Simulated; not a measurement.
# The self-interstitial Li_i (6-fold void) in BaLiF3 (Pm-3m) at charge −1, part 2 of 2

Wanted: the geometry of Li_i (6-fold void) at charge −1 in BaLiF3 (Pm-3m), and the states that it brings. We take a cell of 80 host atoms with 1 Li put in.

Plane-wave PAW DFT, PBEsol; relaxation and single points of a defect supercell at fixed charge in a uniform background.

So far: The structure; Relaxation, PBEsol.

## Step 3: Single point

Level of this step: plane-wave PAW DFT, PBEsol; single point of a charged defect supercell on the structure relaxed with PBEsol.

The relaxed structure is kept and the sampling changed to a 2×2×2 shifted mesh. This run also reports how far each state near the gap is spread, and the spin density at the nuclei.

The sampling is now a 2×2×2 shifted mesh.

qm1_M2.point/input.yaml

```yaml
crystal:
  checkpoint: "../qm1_M2.relax.run"
  host: checkpoint
total_charge: -1
basis:
  ecutwfc: 420
  xc_grid: 2
hamiltonian:
  xc: pbesol
kpoints:
  mp_grid: { grid: [2, 2, 2], shift: [0.5, 0.5, 0.5] }
magnetization:
  spin_polarized: true
  initial_magnetization: 2
  spin_locking: { lock_magnetization: hard }
scf:
  occupations: { method: fermi_dirac, width: 0.01 }
  max_iter: 100
output:
  forces: true
  eigenvalues: true
  charged_corrections:
    epsilon: 2.69
    static_epsilon: 15.66
    defect_position: [0.625, 0.375, 0.625]
  eigenstates: { localisation: true }
  populations: true
  efg: {}
checkpoint:
  read: "../qm1_M2.relax.run"
  write: "../qm1_M2.point.run"
  compress: false
  write_wavefunctions: false
  write_every: 100000
```

Command:

```console
$ dft run input.yaml --threads 4 --pin off --max-ram 7536MiB --backend cpu --events-out ev --progress --plain --runs-dir out
```

Numbers of over 12 decimals in the logs are rounded to 6 here.

The program printed:

```text
[...]
crystal.checkpoint: the structure is that of <dir>, a `relax` run, at its step 6: its result, under pbesol at a charge of -1 e; 81 atoms read, 0 with a starting moment; crystal.structure_sha256 for this input is
Ba: output.efg is read without spin–orbit coupling, which moves field gradients at and beside such atoms by some per cent and up to a factor of two; PAW files take it under magnetization.noncollinear and magnetization.spin_orbit
[...]
Crystal: 81 atoms, lattice volume = 992.541 Å³
Basis set: ecut = 420 eV, 19579 PW (Γ), exchange–correlation on 150×150×150 points (8 copies of the dense FFT grid, shifted against one another)
Bands: 356, of which v1, the nominal top of the filled ones, is band 274 counted from 1 (273 counted from 0)
Symmetry: 1 space group operations
[...]
k-points: 4 of 8 (time reversal used)
[...]
Stability of the state it starts from, as read at its close in the collinear treatment: not read negative (Ritz values of 1 − χ₀K, real part plus size of imaginary part, from 1.1 to 1.6, by its mixing steps under no symmetry); [...]
Starting moments: Σ|m| = 2 μB on 81 of 81 sites; this step starts from the density that it was given
[...]
iter 1 solved again at ethr=9.01e-6 eV; its pass at ethr=3.10e-3 eV (dr2=4.94e-2 eV) is discarded
[...]
SCF iter   9: F=-135806.052544 eV  HF=-135806.052544 eV  |F-HF|=1.46e-10  |Δ(HF+E_count)|=   5.88e-9  Δρ=1.47e-7 (↑1.47e-7 ↓1.37e-7)  dr2=6.45e-10  dr2_m=2.32e-11  M=2.000 μB ∫|m|=2.070 μB  ethr=2.65e-12  ⟨swp⟩=2.5  Hψ=5080  notcnv=0
SCF 1 converged in 9 iterations: F = -135806.052544 eV  dr2 = 6.45e-10
[...]
SCF converged after 9 iterations
[...]
Magnetization: 2.0000 μB (275.0000 up, 273.0000 down)
Absolute magnetization: 2.0878 μB (∫|ρ↑−ρ↓|, with the PAW one-centre terms)
[...]
Per-site moments (μB) at R_I (Å): [(0.059207, 1.127306), (0.026470, 1.135134), (-5.277707958870587e-6, 0.801376), [... 78 left out ...]
Free energy (F): -135806.052544 eV
[...]
Internal energy: -135806.051760 eV  (E = F + TS)
E sigma→0 (E₀):  -135806.052152 eV
Entropy (-TS):   -0.000783 eV (-0.010 meV/atom)
Fermi energy:    12.177490 (↑ 12.403610, ↓ 8.519564) eV
[...]
--- Forces (eV/Å), atoms counted from 1 ---
  atom   1  Ba    -0.03291112    -0.02430431    -0.03670005
  atom   2  Ba    -0.01586279     0.00576467    -0.02034005
  [... 11 atoms left out ...]
  atom  14  Li    -0.02141733    -0.00190465     0.02075354
  [... 29 atoms left out ...]
  atom  44  Li     0.02050593     0.00218957    -0.02125635
  [... 7 atoms left out ...]
  atom  52  Ba    -0.05736850     0.11178744    -0.04347783
  [... 2 atoms left out ...]
  atom  55  F     -0.00009615     0.00803766    -0.07413201
  [... 2 atoms left out ...]
  atom  58  F     -0.07109647     0.00743702    -0.00204779
  [... 12 atoms left out ...]
  atom  71  Ba     0.04247401    -0.11021663     0.03613559
  [... 1 atom left out ...]
  atom  73  Li    -0.02550497    -0.00873937    -0.02467916
  [... 2 atoms left out ...]
  atom  76  F      0.00538448    -0.00809149     0.07651484
  atom  77  F      0.07920200    -0.00868955     0.00351069
  [... 3 atoms left out ...]
  atom  81  Li    -0.00332676    -0.00029634     0.00023791
  max |Σ_I F_I| component: 1.16e-6 eV/Å
--- PAW observables at the nuclei: V_zz in 10²¹ V/m², potentials from the cell's mean, atoms counted from 1 ---
  [... 26 lines on atoms farther from the defect left out ...]
  atom  14  Li V_zz =    -0.036396   η = 0.4166   by run symmetry: allowed
            electrostatic potential = -172.610813 V   contact ρ = 93.004776 e/Å³   contact ρ_s (e/Å³): all electrons +0.000172, valence +0.000174
  [... 58 lines on atoms farther from the defect left out ...]
  atom  44  Li V_zz =    -0.036143   η = 0.4211   by run symmetry: allowed
[...]
atom  52  Ba V_zz =   +14.349350   η = 0.0053   by run symmetry: allowed
[...]
atom  55  F  V_zz =    -1.423171   η = 0.9899   by run symmetry: allowed
[...]
atom  58  F  V_zz =    -1.423761   η = 0.9911   by run symmetry: allowed
[...]
atom  71  Ba V_zz =   +14.352806   η = 0.0028   by run symmetry: allowed
[...]
atom  73  Li V_zz =    -0.037156   η = 0.4536   by run symmetry: allowed
[...]
atom  76  F  V_zz =    -1.426105   η = 0.9890   by run symmetry: allowed
[...]
atom  77  F  V_zz =    -1.425066   η = 0.9886   by run symmetry: allowed
[...]
atom  81  Li V_zz =    +0.685273   η = 0.0002   by run symmetry: allowed
[...]
--- Charged-cell corrections in eV (Makov–Payne, q = -1.000 e, ε = 2.690 of the electrons, 15.660 with the ions) ---
[...]
E_corr1          = +0.774985  (monopole, q²α_M/2εL)
  F Makov-Payne    = n/a  (the rows are of the electrons' constant alone; dft place-levels tells what screens the charge)
[...]
--- Band table (eV; the first three rows and the last of 8) ---
[...]
[... further k-points left out ...]
--- Löwdin populations: 81 sites ---
  site symbol       q [e]    m [muB]
     0     Ba      8.1543     0.0062
     1     Ba      8.1500     0.0017
  [... 11 atoms left out ...]
    13     Li      2.2951     0.0005
  [... 29 atoms left out ...]
    43     Li      2.2951     0.0005
  [... 7 atoms left out ...]
    51     Ba      8.1069     0.0072
  [... 2 atoms left out ...]
    54      F      7.7409    -0.0005
  [... 2 atoms left out ...]
    57      F      7.7409    -0.0005
  [... 12 atoms left out ...]
    70     Ba      8.1069     0.0072
  [... 1 atom left out ...]
    72     Li      2.2952     0.0006
  [... 2 atoms left out ...]
    75      F      7.7409    -0.0005
    76      F      7.7409    -0.0005
  [... 3 atoms left out ...]
    80     Li      2.3076     0.0104
  spilling = 0.012258 (of n_electrons = 548.000000)
```

Elapsed: 2.5 min, on 4 threads of Intel Xeon 6975P-C (Granite Rapids), shared host; peak memory 6.7 GiB.

Under PBEsol at a 2×2×2 shifted mesh the largest force component on this structure is 0.11 eV/Å, so it isn't at rest in these settings.

From eigenstates.tsv, first k-point; energies on the run's zero. The participation number counts the atoms that a state is spread over, of 81; bands count from 0.

| spin | band | energy (eV) | occupation | participation | largest share on | share |
| --- | --- | --- | --- | --- | --- | --- |
| down | 267 | 4.920 | 1.00 | 41.3 | F10 | 0.06 |
| down | 268 | 4.923 | 1.00 | 38.1 | F10 | 0.06 |
| down | 269 | 4.936 | 1.00 | 41.7 | F60 | 0.04 |
| down | 270 | 4.946 | 1.00 | 38.8 | F30 | 0.05 |
| down | 271 | 5.028 | 1.00 | 44.9 | F10 | 0.04 |
| down | 272 | 5.040 | 1.00 | 38.6 | F56 | 0.04 |
| down | 273 | 11.993 | 0.00 | 42.5 | Ba1 | 0.05 |
| down | 274 | 12.090 | 0.00 | 44.4 | Ba72 | 0.04 |
| down | 275 | 12.848 | 0.00 | 18.2 | Ba71 | 0.12 |
| down | 276 | 13.232 | 0.00 | 41.5 | Ba21 | 0.05 |
| down | 277 | 13.260 | 0.00 | 33.2 | Ba72 | 0.09 |
| up | 269 | 4.934 | 1.00 | 41.6 | F60 | 0.04 |
| up | 270 | 4.944 | 1.00 | 38.7 | F30 | 0.05 |
| up | 271 | 5.026 | 1.00 | 44.8 | F10 | 0.04 |
| up | 272 | 5.038 | 1.00 | 38.7 | F56 | 0.04 |
| up | 273 | 11.729 | 1.00 | 36.6 | Ba22 | 0.07 |
| up | 274 | 11.904 | 1.00 | 44.5 | Ba72 | 0.04 |
| up | 275 | 12.508 | 0.00 | 17.3 | Ba71 | 0.12 |
| up | 276 | 12.987 | 0.00 | 27.4 | Ba52 | 0.08 |
| up | 277 | 13.081 | 0.00 | 40.4 | Ba21 | 0.05 |
| up | 278 | 13.155 | 0.00 | 38.2 | Ba21 | 0.06 |
| up | 279 | 13.186 | 0.00 | 38.8 | Ba31 | 0.06 |

Under PBEsol at the first k-point of a 2×2×2 shifted mesh, the highest filled state is spin up, spread over 45 of 81 atoms, and the lowest empty one, 0.09 eV above it, is spin down, spread over 43 of 81 atoms.

Valence electrons by atom (Löwdin), nearest atoms first, with the excess over far atoms of the same element, which can also hold differences between inequivalent host sites (the log counts sites from 0):

| atom | distance from the centre (Å) | electrons | excess |
| --- | --- | --- | --- |
| Li81 | 0.01 | 2.308 | 0.001 |
| F76 | 1.86 | 7.741 | -0.005 |
| F77 | 1.86 | 7.741 | -0.005 |
| F58 | 1.86 | 7.741 | -0.005 |
| F55 | 1.86 | 7.741 | -0.005 |
| Ba52 | 2.49 | 8.107 | -0.045 |
| Ba71 | 2.49 | 8.107 | -0.045 |
| Li73 | 2.77 | 2.295 | -0.011 |

The largest moments in the atoms' spheres: Ba22 0.06, Ba1 0.06, Ba71 0.04, Ba52 0.04, Ba21 0.03, Ba72 0.03 μB.

Isotropic hyperfine couplings from the contact spin densities (Fermi contact term with core polarisation, no dipolar part), the largest:

| atom | isotope | distance from the centre (Å) | contact spin density (e/Å³) | A (MHz) |
| --- | --- | --- | --- | --- |
| F28 | 19F | 5.90 | 0.125 | 38.9 |
| F25 | 19F | 5.89 | 0.124 | 38.7 |
| F6 | 19F | 5.90 | 0.124 | 38.6 |
| F7 | 19F | 5.90 | 0.123 | 38.3 |
| F67 | 19F | 4.56 | 0.119 | 37.0 |
| F36 | 19F | 4.56 | 0.119 | 37.0 |
| F48 | 19F | 4.56 | 0.118 | 36.9 |
| F15 | 19F | 4.55 | 0.118 | 36.8 |
| F69 | 19F | 6.53 | 0.105 | 32.8 |
| F39 | 19F | 6.53 | 0.105 | 32.6 |

## Step 4: One more run at this charge

The first relaxation is repeated from another random start, with a change in its input.

qm1_M2.try0/input.yaml

```yaml
crystal:
  lattice:
    - [0.0, 3.95861044, 3.95861044]
    - [3.95861044, 0.0, 3.95861044]
    - [3.95861044, 3.95861044, 0.0]
  atoms:
    - { symbol: Ba, position: [0.0, 0.0, 0.0] }
    - { symbol: Ba, position: [0.5, 0.5, 0.5] }
    - { symbol: Li, position: [0.25, 0.25, 0.25] }
    - { symbol: Li, position: [0.75, 0.75, 0.75] }
    - { symbol: F, position: [0.0, 0.5, 0.5] }
    - { symbol: F, position: [0.5, 0.0, 0.0] }
    - { symbol: F, position: [0.0, 0.0, 0.5] }
    - { symbol: F, position: [0.5, 0.5, 0.0] }
    - { symbol: F, position: [0.0, 0.5, 0.0] }
    - { symbol: F, position: [0.5, 0.0, 0.5] }
  supercell: [2, 2, 2]
  defects: [{ interstitial: { symbol: Li, position: [0.625, 0.375, 0.625] } }]
total_charge: -1
basis:
  ecutwfc: 420
  xc_grid: 2
hamiltonian:
  xc: pbesol
kpoints:
  mp_grid: { grid: [1, 1, 1], shift: [0.25, 0.25, 0.25] }
magnetization:
  spin_polarized: true
  initial_magnetization: 4
  spin_locking: { lock_magnetization: hard }
scf:
  occupations: { method: fixed }
  max_iter: 100
output:
  forces: true
  charged_corrections:
    epsilon: 2.69
    static_epsilon: 15.66
    defect_position: [0.625, 0.375, 0.625]
relax:
  f_tol: 0.02
  max_steps: 40
  random_displacement: { amplitude: 0.05, seed: 6947 }
```

The program printed:

```text
[...]
Crystal: 81 atoms, lattice volume = 992.541 Å³
Basis set: ecut = 420 eV, 19579 PW (Γ), exchange–correlation on 150×150×150 points (8 copies of the dense FFT grid, shifted against one another)
Bands: 357, of which v1, the nominal top of the filled ones, is band 274 counted from 1 (273 counted from 0)
Symmetry: 1 space group operations
k-points: 1
[...]
Starting moments: Σ|m| = 4 μB on 81 of 81 sites
[...]
SCF iter   1: F=—  HF=-135858.073299 eV  |F-HF|=—  |Δ(HF+E_count)|=         —  Δρ=7.97e-2 (↑7.97e-2 ↓7.70e-2)  dr2=2.50e2  dr2_m=7.29e-1  M=4.000 μB ∫|m|=4.070 μB  β_m=0.30  ethr=3.10e-3  ⟨swp⟩=8.0  Hψ=2700  notcnv=0  defer=158
[...]
SCF iter  30: F=-135794.668801 eV  HF=-135794.668801 eV  |F-HF|=3.02e-8  |Δ(HF+E_count)|=  4.07e-10  Δρ=2.22e-6 (↑4.21e-7 ↓2.22e-6)  dr2=3.83e-8  dr2_m=9.68e-9  M=4.000 μB ∫|m|=4.026 μB  ethr=7.59e-11  ⟨swp⟩=2.0  Hψ=1172  notcnv=0
SCF 1 converged in 30 iterations: F = -135794.668801 eV  dr2 = 3.83e-8
[...]
relax step   1: F+E_penalty+E_count = -135794.66880145 eV  Δ(F+E_penalty+E_count) = +0.000e0 eV  max|allowed force component| = 7.317e0 eV/Å  Δτ_max = 0.0000 Å  (30 SCF iters, dr2 threshold 1.00e-5 eV, accepted)
[...]
relax step   2: F+E_penalty+E_count = -135797.10668979 eV  Δ(F+E_penalty+E_count) = -2.438e0 eV  max|allowed force component| = 3.912e0 eV/Å  Δτ_max = 0.1950 Å  (25 SCF iters, dr2 threshold 1.00e-4 eV, accepted)
[...]
relax step   5: F+E_penalty+E_count = -135798.79180004 eV  Δ(F+E_penalty+E_count) = -5.896e-2 eV  max|allowed force component| = 5.626e-2 eV/Å  Δτ_max = 0.0565 Å  (20 SCF iters, dr2 threshold 3.72e-6 eV, accepted)
[...]
relax step   8: F+E_penalty+E_count = -135798.79840177 eV  Δ(F+E_penalty+E_count) = -6.177e-4 eV  max|allowed force component| = 6.067e-3 eV/Å  Δτ_max = 0.0077 Å  (13 SCF iters, accepted)
NSCF: frozen V_eff on 1 k-points
[...]
SCF converged after 13 iterations
[...]
Magnetization: 4.0000 μB (276.0000 up, 272.0000 down)
Absolute magnetization: 4.0710 μB (∫|ρ↑−ρ↓|, with the PAW one-centre terms)
[...]
Per-site moments (μB) at R_I (Å): [(0.090215, 1.139349), (0.037561, 1.135196), (-6.110123872234168e-5, 0.800244), [... 78 left out ...]
Free energy (F): -135798.798402 eV
[...]
Internal energy: -135798.798402 eV  (E = F + TS)
E sigma→0 (E₀):  -135798.798402 eV
Fermi energy:    8.687893 (↑ 12.396272, ↓ 4.974201) eV
[...]
--- Forces (eV/Å), atoms counted from 1 ---
  atom   1  Ba    -0.00094584    -0.00215465     0.00114217
  atom   2  Ba    -0.00011609     0.00236567     0.00009580
  [... 11 atoms left out ...]
  atom  14  Li    -0.00606744     0.00037008     0.00382717
  [... 29 atoms left out ...]
  atom  44  Li     0.00576298     0.00018931    -0.00441179
  [... 7 atoms left out ...]
  atom  52  Ba     0.00127713    -0.00399078     0.00057764
  [... 2 atoms left out ...]
  atom  55  F      0.00270726     0.00095496     0.00064217
  [... 2 atoms left out ...]
  atom  58  F     -0.00103319     0.00070038     0.00322686
  [... 12 atoms left out ...]
  atom  71  Ba     0.00046784     0.00310170    -0.00158417
  [... 1 atom left out ...]
  atom  73  Li    -0.00067632     0.00211497    -0.00090050
  [... 2 atoms left out ...]
  atom  76  F     -0.00365145     0.00039573     0.00165597
  atom  77  F      0.00124550    -0.00038483    -0.00273655
  [... 3 atoms left out ...]
  atom  81  Li     0.00087194    -0.00200113    -0.00118553
  max |Σ_I F_I| component: 2.94e-6 eV/Å
--- Charged-cell corrections in eV (Makov–Payne, q = -1.000 e, ε = 15.660) ---
[...]
E_corr1          = +0.133123  (monopole, q²α_M/2εL)
[...]
--- Band table (eV) ---
[...]
--- Relaxed structure (8 steps of the walk, 7 accepted, 0 SCFs on fresh bases) ---
  F+E_penalty+E_count = -135798.79840177 eV   max|allowed force component| = 6.067e-3 eV/Å
  atoms:
    - { symbol: Ba, position: [0.007973, -0.008107, 0.007090] }
    - { symbol: Ba, position: [0.249454, 0.250273, 0.248512] }
[...]
- { symbol: Li, position: [0.378601, 0.374374, 0.871808] }
[...]
- { symbol: Li, position: [0.872757, 0.374326, 0.377660] }
[...]
- { symbol: Ba, position: [0.785121, 0.215442, 0.784198] }
[...]
- { symbol: F, position: [0.505843, 0.254262, 0.744635] }
    [... 2 atoms left out ...]
    - { symbol: F, position: [0.745563, 0.254274, 0.504898] }
    [... 12 atoms left out ...]
    - { symbol: Ba, position: [0.465345, 0.534146, 0.464363] }
    [... 1 atom left out ...]
    - { symbol: Li, position: [0.625535, 0.620403, 0.624595] }
    [... 2 atoms left out ...]
    - { symbol: F, position: [0.746008, 0.493855, 0.505399] }
    - { symbol: F, position: [0.506397, 0.493791, 0.745117] }
    [... 3 atoms left out ...]
    - { symbol: Li, position: [0.625345, 0.374691, 0.624347] }
```

Wall time 3.6 min (4 threads); peak memory 3.7 GiB.

The change under test: higher spin. Keys that steer the run, such as step limits, occupations and the start, can differ too, as the input shows.

Step by step:

| step | energy less that of the first step (eV) | largest force component (eV/Å) |
| --- | --- | --- |
| 1 | 0.0000 | 7.3171 |
| 2 | -2.4379 | 3.9117 |
| 3 | -3.5920 | 0.9611 |
| 4 | -4.0640 | 0.2440 |
| 5 | -4.1230 | 0.0563 |
| 6 | -4.1183 | 0.0826 |
| 7 | -4.1290 | 0.0378 |
| 8 | -4.1296 | 0.0061 |

Relaxation step 6 was tried and not accepted.

The atoms that moved most (Å, from the sites as typed, ahead of the random displacement, the mean shift of all atoms taken out):

| atom | dx | dy | dz | length |
| --- | --- | --- | --- | --- |
| Ba71 | -0.005 | -0.559 | -0.004 | 0.559 |
| Ba52 | 0.004 | 0.546 | 0.004 | 0.546 |
| F67 | -0.113 | -0.118 | 0.004 | 0.164 |
| F36 | 0.004 | -0.118 | -0.113 | 0.163 |
| F38 | 0.094 | -0.129 | -0.007 | 0.160 |
| F65 | -0.007 | -0.129 | 0.094 | 0.160 |
| F48 | 0.108 | 0.118 | -0.003 | 0.160 |
| F15 | -0.003 | 0.118 | 0.107 | 0.159 |

With the change (higher spin) the relaxation ends 7.404 eV above the first.

From the caveats of place-levels on the PBEsol run of this state at a 2×2×2 shifted mesh, each cut to its opening words:

- charge −1 (2 μB): it parts from the run at its places by a charge that spreads by about 4.4 Å along one vector (1.6 Å or more is wide), by its potential at epsilon 2.69, taken [...]
- charge −1 (2 μB): its alignment with the host at atomic sites is doubtful: the mean over the far sites moves by -0.0924 eV from their farther parts to their nearer, more than [...]
- charge −1 (2 μB): the host's ions (past the first shell or, of a walk that freed a part, those that it held) aren't shown at rest: they stand up to 0.135 Å off their sites, 0.22 [...]
- charge −1 (2 μB): its displacements don't fall off away from the defect: farther atoms stand 0.059 Å off the host's places
- charge −1 (2 μB): its moments are held at its close (magnetization.spin_locking), by a field of 0.205 eV a Bohr magneton, and its energy and levels are of the state that this [...]

The relaxation ends 51 meV an atom lower than the displaced start, with a largest force component of 0.0061 eV/Å.

## Step 5: What came out

| Quantity | Value |
| --- | --- |
| charge | −1 |
| total moment | 2.00 μB, locked in the input |
| energy over the lowest state of this charge, uncorrected | 0.22 eV |
| energy gained in the first finished relaxation of this state as set up | 3.25 eV, from the start as set up |
| largest displacement from the places given at the start | 0.51 Å |
| neighbours of Li81 | F 1.86, F 1.86, F 1.86, F 1.86, Ba 2.49, Ba 2.49 Å |
| highest filled state at the first k-point | spin up, spread over 45 of 81 atoms |
| lowest empty state at the first k-point | 0.09 eV above it, spin down, spread over 43 of 81 atoms |

**Reading.** At charge −1 the cell relaxes by 3.25 eV from its start (a figure that depends in part on that start) in its first finished relaxation; after the last one (PBEsol) atoms stand up to 0.51 Å from the places given at the start; at the first k-point the highest filled state is spread over 45 of 81 atoms and the lowest empty one lies 0.09 eV above it. place-levels (PBEsol) holds charge −1 at 0 μB (lowest) and 2 μB (0.21 eV over the lowest), and puts (0/−1) at 6.62 eV (with band filling) (no change of the lowest state) above the valence top, with a gap of 6.62 eV. Another run of this charge, with another spin or start, lies 0.22 eV lower under PBEsol at a 2×2×2 shifted mesh, so this is not the ground state. The energy fell by 3.253 eV from the randomly displaced start; against the sites as typed, Ba71 ends farthest off, by 0.51 Å, once the mean shift is taken out. Under PBEsol the spin or a carrier reads as spread out; as far as it is, those hyperfine couplings shrink as the cell grows and aren't those of a centre alone. With the change (higher spin) the relaxation ends 7.404 eV above the first. Keep in mind: PBEsol makes the gap too small and tends to spread out bound carriers; spin–orbit coupling, which can matter with heavy atoms, is left out; force components of up to 0.11 eV/Å remain in a run at the final settings.

[Logs are printed without paths, hosts, clocks, repeated set-up lines and the standing remarks that a program may print on its own settings, such as how far it seeks lower states.]

[Hosts, paths, dates, database ids (printed as entryN), source tags and the programs' standing remarks are cut or masked in the printed files.]

[A defect's name tells the site on which it was built; relaxed atoms can leave that site.]

[For some hosts the program warned that the k-mesh of the response run may be too coarse for force constants and the static dielectric constant; such warnings are not shown here.]
